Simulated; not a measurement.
## C (Fd-3m, 2 atoms in the cell): ε∞ along the axis against strain, fitted and tested on a withheld row

System: C (Fd-3m, 2 atoms in the cell), 2 C in the cell. From the study “C (Fd-3m, 2 atoms in the cell): modes against biaxial strain in the (001) plane”.

Method: DFT LDA, scalar-relativistic, plane waves, PAW; PAW set soft_1. Settings shared by all rows: cutoff 420 eV. The PAW files were made for PBE; the program adapts parts of them to the functional of the run, but their partial waves stay those of PBE, an approximation that was not tested in this session. Only the zone centre was solved, so an instability at another wavevector cannot show here.

Stress is positive in compression; energies are extrapolated to zero smearing, and E0 is that at rest; the axis is the normal of the plane; the edges not held and the atoms are relaxed in each cell.

The table, with one value held back:

| strain (%) | ε∞ along the axis |
| --- | --- |
| -4 | 6.0778 |
| -3 | 5.9908 |
| -2 | ? |
| -1 | 5.8342 |
| 0 | 5.7640 |
| 1 | 5.6986 |
| 2 | 5.6380 |
| 3 | 5.5821 |
| 4 | 5.5306 |

**Question.** Fit the rows given and predict the ε∞ along the axis at strain = -2 %.

**Law.** No simple law fixes how ε∞ follows the strain; it is smooth while the state stays the same, so a cubic is fitted. In symbols, ε∞ = c0 + c1 x + c2 x² + c3 x³, x in %.

**Fit.** Least squares on 8 rows gives c0 = 5.76388, c1 = -0.067779, c2 = 0.0025167 and c3 = -3.8651e-5.

```csv
strain (%),computed,fit,computed − fit
-4,6.0778,6.07774,0.00006
-3,5.9908,5.99091,-0.00011
-1,5.8342,5.83421,-0.00001
0,5.7640,5.76388,0.00012
1,5.6986,5.69858,0.00002
2,5.6380,5.63808,-0.00008
3,5.5821,5.58215,-0.00005
4,5.5306,5.53056,0.00004
```

At zero strain ε∞ changes by -1.18 % for each percent of strain.

**Prediction.** At strain = -2 % the law predicts 5.90981. The computed value is 5.9098, within one unit of its last digit of the prediction. The row lies between fitted rows, so this is an interpolation. The miss is of the size of the rounding of the printed values.

Measured cost of this study's runs, whether or not they are used above (LDA, C, 2 atoms, cutoff 420 eV), all on 4 threads of Arm Neoverse N1, shared host:

| run | k-mesh | runs | wall time |
| --- | --- | --- | --- |
| cell relaxation | 10×10×10 | 1 | 1.1 s |
| cell relaxation | 12×12×12 | 10 | 0.82 to 3.9 s each |
| DFPT phonons | 12×12×12 | 9 | 9.8 to 30 s each |

[Logs are printed without paths, hosts, clocks, repeated set-up lines and the standing remarks that a program may print on its own settings, such as how far it seeks lower states.]

[Hosts, paths, dates, database ids (printed as entryN), source tags and the programs' standing remarks are cut or masked in the printed files.]
